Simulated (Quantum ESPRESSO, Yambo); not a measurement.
# FeS2 (Marcasite): Bethe-Salpeter spectra with Yambo, part 3 of 4

Aim: follow the lowest exciton of FeS2 (Marcasite) as the mesh is refined.

Quantum ESPRESSO 7.5 and Yambo 5.3.0; PBE and many-body steps on it, plane waves. Known limits of the many-body steps: not at the basis limit; no spin polarisation; d states lean on the start; coarse k mesh; bindings not settled in the k mesh.

So far. Step 10 (Finite momentum (q 3)): The lowest state lies at 1.294 eV.

The database entry behind the starting cell differs from later determinations by our own check (an axis about 0.6 % short against later determinations), so it need not match the best structure at ambient conditions.

### 12. Window without empty bands

Level of this step: Bethe-Salpeter equation on PBE with a scissors shift, plane waves, norm-conserving pseudopotentials (Yambo).

The input, bse10.in:

```
optics
bss
bse
em1s
dipoles
rim_cut
RandQpts= 1000000
RandGvec= 1 RL
Chimod= "HARTREE"
BSKmod= "SEX"
BSEmod= "resonant"
BSSmod= "d"
BSENGexx= 30 Ry
BSENGBlk= 6 Ry
% BSEQptR
 1 | 1 |
%
% BSEBands
 27 | 28 |
%
% BEnRange
 0 | 4 | eV
%
% BDmRange
 0.1 | 0.1 | eV
%
BEnSteps= 81
% BLongDir
 1 | 0 | 0 |
%
% BndsRnXs
 1 | 83 |
%
NGsBlkXs= 6 Ry
% LongDrXs
 1 | 1 | 1 |
%
% KfnQP_E
 0.274 | 1.0 | 1.0 |
%
WRbsWF
```

Command:

```
OMP_NUM_THREADS=1 mpirun -n 4 yambo -F bse10.in -J bse10,bse3_W -C bse10 > bse10.log
```

The log of the run:

```text
 Yambo, version 5.3.0

 [02] CORE Variables Setup
 =========================

  [... cell, symmetries and grids as in the set-up ...]

  [02.05] Energies & Occupations
  ==============================

  [X] === General ===
  [X] Electronic Temperature                        :  0.000000  0.000000 [eV K]
  [X] Bosonic    Temperature                        :  0.000000  0.000000 [eV K]
  [X] Finite Temperature mode                       : no
  [X] El. density                                   :  0.69436E+24 [cm-3]
  [X] Fermi Level                                   :  12.73885 [eV]

  [X] === Gaps and Widths ===
  [X] Conduction Band Min                           :  0.828547 [eV]
  [X] Valence Band Max                              :  0.000000 [eV]
  [X] Filled Bands                                  :  28
  [X] Empty Bands                                   :   29  146
  [X] Direct Gap                                    :  1.171307 [eV]
  [X] Direct Gap localized at k                     :   6
  [X] Indirect Gap                                  :  0.828547 [eV]
  [X] Indirect Gap between kpts                     :   8   6
  [X] Last valence band width                       :  0.925234 [eV]
  [X] 1st conduction band width                     :  0.947486 [eV]

 [03] Transferred momenta grid and indexing
 ==========================================

 IBZ Q-points                                      :  18
 BZ  Q-points                                      :   32

 K/Q-points units:
 rlu = crystal or reduced units; cc = cartesian coordinates; iku = interal k-units

 Q [ 1]         [rlu]:  0.000000  0.000000  0.000000
 Q [ 2]         [rlu]:  0.000000  0.000000  0.250000
 Q [ 3]         [rlu]:  0.000000  0.000000 -0.500000
[...]
[K+QP] Bosonic    Temperature                     :  0.000000  0.000000 [eV K]
  [K+QP] Finite Temperature mode                    : no
  [K+QP] El. density                                :  0.69436E+24 [cm-3]
  [K+QP] Fermi Level                                :  0.000000 [eV]

  [K+QP] === Gaps and Widths ===
  [K+QP] Conduction Band Min                        :  0.828547 [eV]
  [K+QP] Valence Band Max                           :  0.000000 [eV]
  [K+QP] Filled Bands                               :  28
  [K+QP] Empty Bands                                :   29  146
  [K+QP] Direct Gap                                 :  1.171307 [eV]
  [K+QP] Direct Gap localized at k                  :   6
  [K+QP] Indirect Gap                               :  0.828547 [eV]
  [K+QP] Indirect Gap between kpts                  :   8   6
  [K+QP] Last valence band width                    :  0.925234 [eV]
  [K+QP] 1st conduction band width                  :  0.947486 [eV]

  [coarse-grid] Minimum Bare Gap        [ev]:  0.828547
  [coarse-grid] Minimum Gap Correction  [ev]:  0.000000

  Eqp @ K [ 1]
  -86.64370 -86.64347 -52.83722 -52.83633 -52.71018 -52.71003 -52.65535 -52.65448
  -16.83903 -14.43114 -12.59815 -11.86657  -7.69670  -6.22150  -5.58656  -5.00567
  -4.231671 -4.099437 -3.772709 -3.623420 -3.446896 -1.445339 -1.437322 -1.149688
[...]
Eqp @ K [ 2]
[...]
Eqp @ K [ 3]
[...]
Eqp @ K [ 8]
[...]
Eqp @ K [ 9]
[...]
[... 49 further rows ...]
    8.97923   8.97924  12.33468  12.33468  14.44945  14.44945  14.93981  14.93981
   15.00316  15.00316  16.99470  16.99470  17.12132  17.12132  18.11476  18.11476

 [06] Dipoles
 ============

  [06.01] Setup: observables and procedures
  =========================================

  [WARNING] [r,Vnl^pseudo] included in position and velocity dipoles.

  [WARNING] In case H contains other non local terms, these are neglected

 [07] Static Dielectric Matrix
 =============================

[ERROR] STOP signal received while in[08.01.01] Transition pre-analysis @q1
[ERROR] The whole BSE has zero dimension !
```

On 4 MPI ranks of Arm Neoverse V1, shared host.

The run stopped with an error.

The program's words: [ERROR] STOP signal received while in[08.01.01] Transition pre-analysis @q1 [ERROR] The whole BSE has zero dimension !

The fault put into this input: window without empty bands.

### 13. Empty states on the mesh, 4×4×6 mesh, 58 bands

This step: Quantum ESPRESSO 7.5; DFT, PBE, plane waves, norm-conserving pseudopotentials.

The input, pw.in:

```
&control
  calculation = 'nscf'
  prefix = 'x'
  outdir = 'o'
  pseudo_dir = 'pseudo'
/
&system
  ibrav = 0
  nat = 6
  ntyp = 2
  ecutwfc = 82.0
  nbnd = 58
  force_symmorphic = .true.
/
&electrons
  conv_thr = 1e-9
  electron_maxstep = 80
  diago_full_acc = .true.
  diago_thr_init = 5e-6
/
ATOMIC_SPECIES
  Fe 55.845 Fe.upf
  S 32.06 S.upf
CELL_PARAMETERS angstrom
  4.4400000000 0.0000000000 0.0000000000
  0.0000000000 5.3900000000 0.0000000000
  0.0000000000 0.0000000000 3.3700000000
ATOMIC_POSITIONS crystal
  Fe 0.0000000000 0.0000000000 0.0000000000
  Fe 0.5000000000 0.5000000000 0.5000000000
  S 0.2030000000 0.3750000000 0.0000000000
  S 0.2970000000 0.8750000000 0.5000000000
  S 0.7970000000 0.6250000000 0.0000000000
  S 0.7030000000 0.1250000000 0.5000000000
K_POINTS automatic
  4 4 6 0 0 0
```

Command:

```
OMP_NUM_THREADS=1 mpirun -n 4 pw.x -nk 4 -in pw.in > pw.out
```

The log of the run:

```text
[banner, memory and clock lines left out]
Program PWSCF v.7.5 starts

     Atomic positions and unit cell read from directory:
     o/x.save/

     Message from routine setup:
     using ibrav=0 with symmetry is DISCOURAGED, use correct ibrav instead

     G-vector sticks info

     bravais-lattice index     =            0
     lattice parameter (alat)  =       8.3904  a.u.
     unit-cell volume          =     544.2497 (a.u.)^3
     number of atoms/cell      =            6
     number of atomic types    =            2
     number of electrons       =        56.00
[...]
31.3062  31.4794

          k = 0.0000 0.0000 0.2196 (  6801 PWs)   bands (ev):

[...]
31.8887  32.3539

          k = 0.0000 0.0000 0.4392 (  6804 PWs)   bands (ev):

[...]
22.8652  23.3888  23.8288  25.0389  25.0538  25.8670  26.0995  26.7363
    27.0349  27.2679  28.1620  29.0540  29.1812  31.0208  31.3986  31.6973
    33.6716  33.9935

          k = 0.0000 0.0000-0.6588 (  6846 PWs)   bands (ev):

     [... further k-points ...]

     highest occupied, lowest unoccupied level (ev):    12.7151   13.5674

     XML data file, pseudopotentials, collected wavefunctions
```

Wall time 31 s (4 MPI ranks); peak memory 0.39 GiB; 2 min of CPU time.

Numbers from this step:

| Item | Value |
| --- | --- |
| gap | 0.8523 eV |
| k of the valence top | 0.25, 0, 0.1667 |
| k of the conduction bottom | 0, -0.5, -0.5 |
| least direct gap | 1.128 eV |
| k points computed | 40 |
| lowest point of the top converged band, above the valence top | 18.40 eV |

On this mesh the gap is 0.852 eV.

### 14. Conversion and set-up

This step: Yambo 5.3.0; conversion and set-up on PBE, plane waves, norm-conserving pseudopotentials.

Command:

```
(cd o/x.save; p2y > p2y.log; mv SAVE ../..); yambo > setup.log
```

The log of the run:

```text
 Yambo, version 5.3.0

 [02] CORE Variables Setup
 =========================

  [02.01] Unit cells
  ==================

  Cell kind             :  Unknown
  Atoms in the cell     :  Fe  S
  number of Fe atoms    :  2
  number of S  atoms    :   4

  List of atomic masses
  Mass of Fe    :  55.84500
  Mass of S     :  32.06000

  List of atomic coordinates    : [cc]
  Fe1       :  0.000000  0.000000  0.000000  order 1
  Fe2       :  4.195192  5.092812  3.184189  order 2
  S1       :  1.703248  3.819609  0.000000  order 3
  S2       :  2.491944  8.912421  3.184189  order 4
[...]
K/Q-points units:
 rlu = crystal or reduced units; cc = cartesian coordinates; iku = interal k-units

 Q [ 1]         [rlu]:  0.000000  0.000000  0.000000
 Q [ 2]         [rlu]:  0.000000  0.000000  0.166667
 Q [ 3]         [rlu]:  0.000000  0.000000  0.333333
[...]
Q [ 8]         [rlu]:  0.000000  0.250000 -0.500000
 Q [ 9]         [rlu]:  0.000000 -0.500000  0.000000
 Q [10]         [rlu]:  0.000000 -0.500000  0.166667
     [... 28 further rows ...]
 Q [39]         [rlu]: -0.250000  0.250000 -0.333333
 Q [40]         [rlu]: -0.250000  0.250000  0.500000

  [03.01] X indexes
  =================

   [03.01.01] Sigma indexes
   ========================

 [06] Game Over & Game summary
```

### 15. k mesh (4×4×6)

This step: Bethe-Salpeter equation on PBE with a scissors shift, plane waves, norm-conserving pseudopotentials.

The input, bse12.in:

```
optics
bss
bse
em1s
dipoles
rim_cut
RandQpts= 1000000
RandGvec= 1 RL
Chimod= "HARTREE"
BSKmod= "SEX"
BSEmod= "resonant"
BSSmod= "d"
BSENGexx= 30 Ry
BSENGBlk= 4 Ry
% BSEQptR
 1 | 1 |
%
% BSEBands
 19 | 34 |
%
% BEnRange
 0 | 5 | eV
%
% BDmRange
 0.1 | 0.1 | eV
%
BEnSteps= 101
% BLongDir
 1 | 0 | 0 |
%
% BndsRnXs
 1 | 58 |
%
NGsBlkXs= 4 Ry
% LongDrXs
 1 | 1 | 1 |
%
% KfnQP_E
 0.274 | 1.0 | 1.0 |
%
WRbsWF
```

Command:

```
OMP_NUM_THREADS=1 mpirun -n 4 yambo -F bse12.in -J bse12 -C bse12 > bse12.log
```

The log of the run:

```text
 Yambo, version 5.3.0

 [02] CORE Variables Setup
 =========================

  [... cell, symmetries and grids as in the set-up ...]

  [02.05] Energies & Occupations
  ==============================

  [X] === General ===
  [X] Electronic Temperature                        :  0.000000  0.000000 [eV K]
  [X] Bosonic    Temperature                        :  0.000000  0.000000 [eV K]
  [X] Finite Temperature mode                       : no
  [X] El. density                                   :  0.69436E+24 [cm-3]
[...]
[08.01.04] Independent Particles properties @q1
   ===============================================

   ==========================================================

   [BSE] Exchange components :  1525
   [BSE] Correlation components :    79   341

    [08.01.05.01] Screened interaction header I/O
    =============================================

    [08.01.05.02] Main kernel loop
    ==============================

    [08.01.05.03] Wave-Function Phases
    ==================================

    [BSE] WF phases found       :  74.37500 [o/o]

   [08.01.06] BSE solver(s) @q1
   ============================

   [08.01.07] Diago Solver @q1
   ===========================

 [11] Game Over & Game summary
```

Numbers from this step:

| Item | Value |
| --- | --- |
| transitions in the window | 5760 |
| direct gap of the transition levels | 1.402 eV |
| lowest state | 1.276 eV |
| first strong exciton (over a fiftieth of the strongest listed) | 1.313 eV |
| binding of the lowest state below the direct gap | 0.1257 eV |
| Coulomb term of one mesh cell | 0.1005 eV |

The binding is 1.3 times the screened Coulomb term of one mesh cell (0.10 eV), so it is not shown settled.

The lowest state lies at 1.276 eV, 0.126 eV under the direct gap.

Field along x; broadening 0.1 eV; transition window only. Limits: finite bands, cutoff and mesh; no spin polarisation; d states lean on the start; exciton not shown settled in the k mesh. ε₂ against photon energy; read off at these points:

| photon energy (eV) | BSE | no electron-hole interaction |
| --- | --- | --- |
| 0.00 | 0.361 | 0.304 |
| 0.15 | 0.420 | 0.348 |
| 0.25 | 0.469 | 0.384 |
| 0.40 | 0.563 | 0.452 |
| 0.55 | 0.698 | 0.543 |
| 0.70 | 0.904 | 0.675 |
| 0.80 | 1.11 | 0.800 |
| 0.95 | 1.67 | 1.09 |
| 1.10 | 3.07 | 1.69 |
| 1.20 | 5.79 | 2.56 |
| 1.35 | 14.5 | 6.92 |
| 1.50 | 14.0 | 11.1 |
| 1.60 | 11.2 | 12.3 |
| 1.75 | 13.6 | 10.3 |
| 1.90 | 16.3 | 14.7 |
| 2.05 | 15.7 | 14.1 |
| 2.15 | 15.7 | 14.4 |
| 2.30 | 20.4 | 14.0 |
| 2.45 | 29.7 | 20.2 |
| 2.50 | 30.8 | 23.5 |
| 2.55 | 28.0 | 26.6 |
| 2.70 | 24.6 | 22.6 |
| 2.85 | 33.2 | 24.3 |
| 2.90 | 33.2 | 27.0 |
| 2.95 | 31.6 | 29.8 |
| 3.10 | 23.3 | 30.0 |
| 3.25 | 19.4 | 23.3 |
| 3.40 | 15.2 | 19.5 |
| 3.50 | 16.9 | 16.0 |
| 3.65 | 17.8 | 17.0 |
| 3.80 | 16.6 | 17.1 |
| 3.90 | 17.9 | 17.2 |
| 3.95 | 18.1 | 18.3 |
| 4.05 | 15.9 | 19.4 |
| 4.20 | 13.2 | 15.3 |
| 4.30 | 11.3 | 14.8 |
| 4.45 | 10.5 | 9.61 |
| 4.60 | 11.0 | 10.8 |
| 4.75 | 10.4 | 11.6 |
| 4.85 | 10.6 | 11.1 |
| 5.00 | 8.98 | 11.1 |

The window of bands is narrower than in the first exciton run, so this row is not like for like with it.

### 16. Empty states on the mesh, 6×6×8 mesh, 58 bands

This step: Quantum ESPRESSO 7.5; DFT, PBE, plane waves, norm-conserving pseudopotentials.

Edit pw.in of step 13 so:

```diff
@@ -35,2 +35,2 @@
 K_POINTS automatic
-  4 4 6 0 0 0
+  6 6 8 0 0 0
```

Command:

```
OMP_NUM_THREADS=1 mpirun -n 4 pw.x -nk 4 -in pw.in > pw.out
```

The log of the run:

```text
[banner, memory and clock lines left out]
Program PWSCF v.7.5 starts

     Atomic positions and unit cell read from directory:
     o/x.save/

     Message from routine setup:
     using ibrav=0 with symmetry is DISCOURAGED, use correct ibrav instead

     G-vector sticks info

     bravais-lattice index     =            0
     lattice parameter (alat)  =       8.3904  a.u.
     unit-cell volume          =     544.2497 (a.u.)^3
     number of atoms/cell      =            6
     number of atomic types    =            2
     number of electrons       =        56.00
[...]
6        S      tau(   6) = (   0.7030000   0.1517455   0.3795045  )

     number of k points=   100

     Number of k-points >= 100: set verbosity='high' to print them.

     Dense  grid:    54623 G-vectors     FFT dimensions: (  50,  60,  40)

     The potential is recalculated from file :
     o/x.save/charge-density

     Starting wfcs are   36 randomized atomic wfcs +   22 random wfcs

     Band Structure Calculation

     End of band structure calculation

     Number of k-points >= 100: set verbosity='high' to print the bands.

     highest occupied, lowest unoccupied level (ev):    12.7486   13.5674

     XML data file, pseudopotentials, collected wavefunctions
```

It took 76 s on 4 MPI ranks; peak memory 0.4 GiB; 5.1 min of CPU time.

Numbers from this step:

| Quantity | Value |
| --- | --- |
| gap | 0.8188 eV |
| k of the valence top | 0.1667, 0, 0.25 |
| k of the conduction bottom | 0, -0.5, -0.5 |
| least direct gap | 1.118 eV |
| k points computed | 100 |
| lowest point of the top converged band, above the valence top | 18.36 eV |

On this mesh the gap is 0.819 eV.

### 17. Conversion and set-up

This step: Yambo 5.3.0; conversion and set-up on PBE, plane waves, norm-conserving pseudopotentials.

Command:

```
(cd o/x.save; p2y > p2y.log; mv SAVE ../..); yambo > setup.log
```

The log of the run:

```text
 Yambo, version 5.3.0

 [02] CORE Variables Setup
 =========================

  [02.01] Unit cells
  ==================

  Cell kind             :  Unknown
  Atoms in the cell     :  Fe  S
  number of Fe atoms    :  2
  number of S  atoms    :   4

  List of atomic masses
  Mass of Fe    :  55.84500
  Mass of S     :  32.06000

  List of atomic coordinates    : [cc]
  Fe1       :  0.000000  0.000000  0.000000  order 1
  Fe2       :  4.195192  5.092812  3.184189  order 2
  S1       :  1.703248  3.819609  0.000000  order 3
  S2       :  2.491944  8.912421  3.184189  order 4
[...]
BZ  Q-points                                      :  288

 K/Q-points units:
 rlu = crystal or reduced units; cc = cartesian coordinates; iku = interal k-units

 Q [  1]        [rlu]:  0.000000  0.000000  0.000000
 Q [  2]        [rlu]:  0.000000  0.000000  0.125000
 Q [  3]        [rlu]:  0.000000  0.000000  0.250000
[...]
[... 38 further rows ...]
 Q [ 49]        [rlu]:  0.333333  0.166667  0.375000
 Q [ 50]        [rlu]:  0.333333  0.166667 -0.500000

 Remaining 50 points informations can be written running with -fatlog

  [03.01] X indexes
  =================

   [03.01.01] Sigma indexes
   ========================

 [06] Game Over & Game summary
```

(Continued in part 4 of 4.)

[Paths, hosts, dates, memory and timing lines, banners, echoed tables and standing remarks are left out of the program output.]

[Logs are printed without paths, hosts, clocks, repeated set-up lines and the standing remarks that a program may print on its own settings, such as how far it seeks lower states.]

[Runs of the session that timed out or met a known fault of the program may be left out.]

[Hosts, paths, dates, database ids (printed as entryN), source tags and the programs' standing remarks are cut or masked in the printed files.]
